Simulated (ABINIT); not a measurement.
# A GW chain in ABINIT: CaS (Oldhamite)

How does a plane-wave GW calculation on CaS (Oldhamite) run from the first input to the gap?

Calculated with ABINIT 10.8.3; PBE and many-body steps on it, plane waves.

This is a report of a sequence of runs, with most program output left out.

The database entry behind the starting cell differs from later determinations by our own check (0.1 to 0.3 % short, probably kX units), so it need not match the best structure at ambient conditions.

### Step 1. Set-up

Symmetry: Fm-3m, No. 225, cubic system. The conventional cell has a = 5.686 Å, b = 5.686 Å, c = 5.686 Å, α = 90.00°, β = 90.00°, γ = 90.00°. Ca has 6 S at 2.84 Å nearest. S has 6 Ca at 2.84 Å nearest. Farther neighbours and most contacts between anions are not listed.

The cell and positions come from the Crystallography Open Database and are kept as given unless a step says otherwise.

### Step 2. Ground state

This step: ABINIT 10.8.3; DFT, PBE, plane waves, norm-conserving pseudopotentials.

The ground-state density comes first.

Contents of run.abi:

```
acell 3*1.0 Angstrom
rprim 
  -0.000000000000 2.843000000000 2.843000000000
  2.843000000000 -0.000000000000 2.843000000000
  2.843000000000 2.843000000000 -0.000000000000
ntypat 2
znucl 20 16
natom 2
typat 1 2
xred 
  0.000000000000 0.000000000000 0.000000000000
  0.500000000000 0.500000000000 0.500000000000
pp_dirpath "pseudos"
pseudos "Ca.upf, S.upf"
ecut 28
ngkpt 6 6 6
nshiftk 1
shiftk 0 0 0
kptopt 1
chksymbreak 0
nband 13
occopt 1
tolvrs 1e-10
nstep 60
prtwf 0
optforces 0
optstress 0
indata_prefix "in"
outdata_prefix "out"
tmpdata_prefix "tmp"
```

Launch:

```
$ OMP_NUM_THREADS=1 mpirun -n 4 abinit run.abi > log
```

The job ended after 6.7 s (4 MPI ranks of Arm Neoverse V1, shared host; peak memory 0.28 GiB; 26 s of CPU time).

Numbers from this step:

- total energy: -1358.0671 eV
- gap: 2.353 eV
- k of the valence top: 0, 0, 0
- k of the conduction bottom: 0.5, 0.5, 0
- least direct gap: 3.162 eV

The gap is indirect, with the least direct gap 0.81 eV higher.

### Step 3. Bands along the symmetry lines

Levels along a band path, at the cheap level, show where the edges lie and whether the meshes to come will hold them.

Contents of run.abi:

```
acell 3*1.0 Angstrom
rprim 
  -0.000000000000 2.843000000000 2.843000000000
  2.843000000000 -0.000000000000 2.843000000000
  2.843000000000 2.843000000000 -0.000000000000
ntypat 2
znucl 20 16
natom 2
typat 1 2
xred 
  0.000000000000 0.000000000000 0.000000000000
  0.500000000000 0.500000000000 0.500000000000
pp_dirpath "pseudos"
pseudos "Ca.upf, S.upf"
ecut 28
iscf -2
irdden 1
kptopt 0
nkpt 50
kpt 
  0.00000000 0.00000000 0.00000000
  0.06250000 0.00000000 0.06250000
  0.12500000 0.00000000 0.12500000
  0.18750000 0.00000000 0.18750000
  0.25000000 0.00000000 0.25000000
  0.31250000 0.00000000 0.31250000
  0.37500000 0.00000000 0.37500000
  0.43750000 0.00000000 0.43750000
  0.50000000 0.00000000 0.50000000
  0.51562500 0.03125000 0.51562500
  0.53125000 0.06250000 0.53125000
  0.54687500 0.09375000 0.54687500
  0.56250000 0.12500000 0.56250000
  0.57812500 0.15625000 0.57812500
  0.59375000 0.18750000 0.59375000
  0.60937500 0.21875000 0.60937500
  0.62500000 0.25000000 0.62500000
  0.37500000 0.37500000 0.75000000
  0.32812500 0.32812500 0.65625000
  0.28125000 0.28125000 0.56250000
  0.23437500 0.23437500 0.46875000
  0.18750000 0.18750000 0.37500000
  0.14062500 0.14062500 0.28125000
  0.09375000 0.09375000 0.18750000
  0.04687500 0.04687500 0.09375000
  0.00000000 0.00000000 0.00000000
  0.06250000 0.06250000 0.06250000
  0.12500000 0.12500000 0.12500000
  0.18750000 0.18750000 0.18750000
  0.25000000 0.25000000 0.25000000
  0.31250000 0.31250000 0.31250000
  0.37500000 0.37500000 0.37500000
  0.43750000 0.43750000 0.43750000
  0.50000000 0.50000000 0.50000000
  0.50000000 0.46875000 0.53125000
  0.50000000 0.43750000 0.56250000
  0.50000000 0.40625000 0.59375000
  0.50000000 0.37500000 0.62500000
  0.50000000 0.34375000 0.65625000
  0.50000000 0.31250000 0.68750000
  0.50000000 0.28125000 0.71875000
  0.50000000 0.25000000 0.75000000
  0.50000000 0.21875000 0.71875000
  0.50000000 0.18750000 0.68750000
  0.50000000 0.15625000 0.65625000
  0.50000000 0.12500000 0.62500000
  0.50000000 0.09375000 0.59375000
  0.50000000 0.06250000 0.56250000
  0.50000000 0.03125000 0.53125000
  0.50000000 0.00000000 0.50000000
istwfk *1
nband 15
nbdbuf 2
tolwfr 1e-08
nstep 40
prtwf 0
prtvol 0
indata_prefix "in"
outdata_prefix "out"
tmpdata_prefix "tmp"
```

It took 12 s on 4 MPI ranks; peak memory 0.26 GiB; 49 s of CPU time.

This step gave:

| Quantity | Value |
| --- | --- |
| gap | 2.353 eV |
| k of the valence top | 0, 0, 0 |
| k of the conduction bottom | 0.5, 0, 0.5 |
| least direct gap | 3.162 eV |

The gap is 2.353 eV, as in the run before at this level.

Electronic bands along the path, in eV, zero at the top of the highest filled band; v1 is the highest filled band, c1 the lowest empty one:

```
    point      v4     v3     v2     v1    c1    c2    c3    c4
        Γ  -11.34   0.00   0.00   0.00  4.16  4.16  4.16  4.18
  halfway  -10.92  -1.97  -0.53  -0.53  3.10  5.15  5.21  5.90
        X  -10.71  -2.28  -0.81  -0.81  2.35  5.60  6.05  6.79
  halfway  -10.68  -2.22  -1.19  -0.88  2.76  5.87  6.41  6.67
        U  -10.61  -2.04  -1.87  -1.02  3.68  6.31  6.43  6.44
jump to K  -10.61  -2.04  -1.87  -1.02  3.68  6.31  6.43  6.44
  halfway  -10.83  -2.10  -0.90  -0.89  4.63  4.96  5.25  5.84
        Γ  -11.34   0.00   0.00   0.00  4.16  4.16  4.16  4.18
  halfway  -10.95  -1.83  -0.67  -0.67  4.29  4.97  4.97  6.18
        L  -10.52  -3.10  -1.16  -1.16  5.23  6.07  6.20  6.20
  halfway  -10.56  -2.64  -1.50  -1.17  4.99  5.31  6.45  6.77
        W  -10.59  -1.79  -1.79  -1.55  4.83  4.83  6.01  6.43
  halfway  -10.65  -2.16  -1.21  -1.20  3.16  5.83  6.32  6.60
        X  -10.71  -2.28  -0.81  -0.81  2.35  5.60  6.05  6.79
```

### Step 4. Empty states on the mesh, 6×6×6 mesh, 140 bands

The sums over transitions need many empty states on a uniform mesh; this step solves for them.

Contents of run.abi:

```
acell 3*1.0 Angstrom
rprim 
  -0.000000000000 2.843000000000 2.843000000000
  2.843000000000 -0.000000000000 2.843000000000
  2.843000000000 2.843000000000 -0.000000000000
ntypat 2
znucl 20 16
natom 2
typat 1 2
xred 
  0.000000000000 0.000000000000 0.000000000000
  0.500000000000 0.500000000000 0.500000000000
pp_dirpath "pseudos"
pseudos "Ca.upf, S.upf"
ecut 28
ngkpt 6 6 6
nshiftk 1
shiftk 0 0 0
kptopt 1
chksymbreak 0
irdden 1
istwfk *1
nband 140
prtvol 0
optdriver 6
gwr_task "HDIAGO"
paral_kgb 0
occopt 1
indata_prefix "in"
outdata_prefix "out"
tmpdata_prefix "tmp"
```

Wall time 46 s (4 MPI ranks); peak memory 1.3 GiB.

Numbers from this step:

```yaml
gap: 2.353 eV
k_of_the_valence_top: 0, 0, 0
k_of_the_conduction_bottom: 0.5, 0.5, 0
least_direct_gap: 3.162 eV
k_points_computed: 16
lowest_point_of_the_top_converged_band_above_the_valence_top: 98.6398 eV
```

On this mesh the gap is 2.353 eV.

### Step 5. Screening, 6×6×6 mesh, 132 bands, screening to 179.6 eV

The RPA dielectric matrix is built and inverted for each q.

This step: RPA screening on PBE, plane waves, norm-conserving pseudopotentials.

Changes to run.abi since step 4:

```diff
@@ -20,10 +20,11 @@
 chksymbreak 0
-irdden 1
 istwfk *1
-nband 140
-prtvol 0
-optdriver 6
-gwr_task "HDIAGO"
-paral_kgb 0
 occopt 1
+irdwfk 1
+optdriver 3
+nband 132
+ecuteps 6.6
+inclvkb 2
+awtr 1
+symchi 1
 indata_prefix "in"
```

The job ended after 3 min (4 MPI ranks; peak memory 1.2 GiB).

Numbers from this step:

```yaml
eps_infinity_with_local_fields_on_this_mesh_along_the_program_s_q_direction: 4.706
the_same_without_local_fields: 5.535
plasma_frequency: 21.91 eV
plane_waves_in_the_screening_matrix: 259
```

Local fields lower ε∞ by 15 %.

### Step 6. Self-energy, 6×6×6 mesh, 132 bands, screening to 179.6 eV

The self-energy is evaluated for the states that the input lists, and the levels follow from it, in one-shot runs by the linearised quasiparticle equation.

This step: G0W0 on PBE, plane waves, norm-conserving pseudopotentials.

Changes to run.abi since step 5:

```diff
@@ -23,8 +23,17 @@
 irdwfk 1
-optdriver 3
+optdriver 4
 nband 132
+gwcalctyp 0
+ecutsigx 28
+symsigma 1
+nkptgw 2
+kptgw 
+  0.0000000000 0.0000000000 0.0000000000
+  0.5000000000 0.5000000000 0.0000000000
+bdgw 
+  6 11
+  7 10
 ecuteps 6.6
-inclvkb 2
-awtr 1
-symchi 1
+irdscr 1
+ppmodel 1
 indata_prefix "in"
```

Elapsed: 27 s, on 4 MPI ranks; peak memory 1.4 GiB.

This step gave:

```yaml
g0w0_gap_on_the_points_computed: 4.251 eV
starting_gap_on_the_mesh: 2.353 eV
k_of_the_valence_top: 0, 0, 0
k_of_the_conduction_bottom: 0.5, 0.5, 0
z_at_the_valence_top: 0.782
z_at_the_conduction_bottom: 0.819
least_direct_g0w0_gap_on_the_computed_points: 5.153 eV
```

The gap on the mesh goes from 2.35 eV to 4.25 eV, a correction of +1.90 eV.

Limits: finite bands, cutoff and mesh. v1 is the top filled band, c1 the lowest empty one. Levels before and after the correction, in eV, zero at the valence-band top of each column:

```
           conduction bottom  valence top
Kohn-Sham               2.35         0.00
     G0W0               4.25         0.00
```

```
                       level  energy (eV)
Kohn-Sham            Γ v3-v1        0.000
Kohn-Sham            Γ c1-c3        4.163
Kohn-Sham  (0.5 0.5 0) v2-v1       -0.809
Kohn-Sham     (0.5 0.5 0) c1        2.353
Kohn-Sham     (0.5 0.5 0) c2        5.600
     G0W0            Γ v3-v1        0.000
     G0W0            Γ c1-c3        6.564
     G0W0  (0.5 0.5 0) v2-v1       -0.902
     G0W0     (0.5 0.5 0) c1        4.251
     G0W0     (0.5 0.5 0) c2        8.555
```

### Step 7. Where the time went

Times are wall times on 4 MPI ranks of Arm Neoverse V1, shared host, good to a factor of about two.

```
                          step   time  share  memory (GiB)
                  ground state  6.7 s    2 %          0.28
bands along the symmetry lines   12 s    5 %          0.26
      empty states on the mesh   46 s   17 %           1.3
                     screening  3 min   66 %           1.2
                   self-energy   27 s   10 %           1.4
```

### Step 8. Summary of results

```yaml
pbe_gap: 2.35 eV, indirect
g0w0_gap_on_the_mesh: 4.25 eV
gw_settings: 6×6×6 mesh, 132 bands, screening to 179.6 eV, Godby-Needs plasmon pole
known_limits: not at the basis limit
```

G0W0 moves the gap on the mesh from 2.35 eV to 4.25 eV (+1.90 eV), with Z of 0.78 and 0.82 at the edges. Local fields lower the RPA ε∞ on this mesh from 5.54 to 4.71. Only 2 of the mesh's irreducible points were corrected, so a valley elsewhere could overtake. The dearest step here is «screening». Bands and cutoff are finite, so the gap is not at the basis limit. The miss can reach some tenths of an eV and take either sign; the mesh is an error of its own. In the G0W0 run levels were corrected at 2 k points alone, so a gap called «on the mesh» is the least over those, and an edge elsewhere would be missed.

[Paths, hosts, dates, memory and timing lines, banners, echoed tables and standing remarks are left out of the program output.]

[Logs are printed without paths, hosts, clocks, repeated set-up lines and the standing remarks that a program may print on its own settings, such as how far it seeks lower states.]

[Runs of the session that timed out or met a known fault of the program may be left out.]

[Hosts, paths, dates, database ids (printed as entryN), source tags and the programs' standing remarks are cut or masked in the printed files.]

[G0W0 gaps are taken among the corrected bands and points alone; a level outside them can change the order at an edge.]

[Where the unnamed code stands beside ABINIT at settings called matched, ABINIT's density can come from a denser mesh and the files from another edition; pairs whose starting gaps differed by over 0.03 eV were left out, so agreement reads better than it is.]
